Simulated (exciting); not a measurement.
Mg3ZnO4, space group R-3m, O K edge of atom 5, with 6 Mg at 2.14 Å (octahedral, site symmetry 3m); the tensor is averaged over the atoms equivalent by symmetry. Method: exciting, all-electron LAPW+lo, LDA, exchange and screened direct term (singlet BSE), 3×3×3 shifted k points, 28 conduction bands, |G+q| up to 3 bohr⁻¹, full RPA screening with nempty = 55, Lorentzian half width 0.45 eV.

```xyz
8
Lattice="1.5128 0.8734 9.8562 -1.5128 0.8734 9.8562 0.0000 -1.7468 9.8562" Properties=species:S:1:pos:R:3 pbc="T T T"
Zn    0.0000    0.0000    0.0000
Mg    0.0000    0.0000    7.3856
Mg    0.0000    0.0000   14.7842
Mg    0.0000    0.0000   22.1829
O     0.0000    0.0000    3.6982
O     0.0000    0.0000   11.1330
O     0.0000    0.0000   18.4354
O     0.0000    0.0000   25.8703
```

Energy from the Kohn–Sham onset, core level to the lowest empty state found on the meshes used; scaled to the maximum of the polarisation mean:

```csv
E (eV),curve 1,curve 2
-3.0,0.02,0.02
-2.5,0.03,0.03
-2.0,0.04,0.03
-1.5,0.05,0.05
-1.0,0.07,0.07
-0.5,0.11,0.13
0.0,0.15,0.21
0.5,0.26,0.26
1.0,0.44,0.34
1.5,0.69,0.44
2.0,1.03,0.70
2.5,0.95,0.86
3.0,0.94,1.12
3.5,0.86,0.94
4.0,0.86,0.87
4.5,0.75,0.83
5.0,0.79,0.91
5.5,0.73,0.82
6.0,0.47,0.51
6.5,0.29,0.34
7.0,0.20,0.24
7.5,0.15,0.20
8.0,0.12,0.14
8.5,0.10,0.11
9.0,0.09,0.11
9.5,0.10,0.12
10.0,0.14,0.16
10.5,0.20,0.19
11.0,0.28,0.22
11.5,0.27,0.22
12.0,0.22,0.20
12.5,0.21,0.16
13.0,0.19,0.13
13.5,0.14,0.12
14.0,0.11,0.11
14.5,0.11,0.11
15.0,0.09,0.10
15.5,0.10,0.09
16.0,0.12,0.10
```

The curves are the diagonal elements of Im ε for ε ∥ c and ⊥ c. Which is which?

Curve 1: ε ⊥ c, maxima 2.1 eV (1.06), 2.9 eV (0.94) and 5.1 eV (0.80); 1 lower ones aren't listed. Curve 2: ε ∥ c, maxima 3.0 eV (1.12), 5.1 eV (0.91) and 11.2 eV (0.22). A K edge probes the empty p states along ε, which follow the bonds' lengths and directions.

What the underlying runs cost (exciting, LDA, LAPW, Mg3ZnO4, 8 atoms, k-mesh 3×3×3), all on 4 MPI ranks of Intel Xeon at 2.70GHz, shared host:

| run | empty bands | wall time |
| --- | --- | --- |
| SCF | – | 2.6 min |
| core-level BSE, from stored matrix elements | 28 | 16 min |

Each time is that of one step. Some steps read the files of earlier runs, which need not all be listed here.

[Banner, clock and machine lines of the logs are left out without a mark of their own.]

[Logs are printed without paths, hosts, clocks, repeated set-up lines and the standing remarks that a program may print on its own settings, such as how far it seeks lower states.]

[Hosts, paths, dates, database ids (printed as entryN), source tags and the programs' standing remarks are cut or masked in the printed files.]
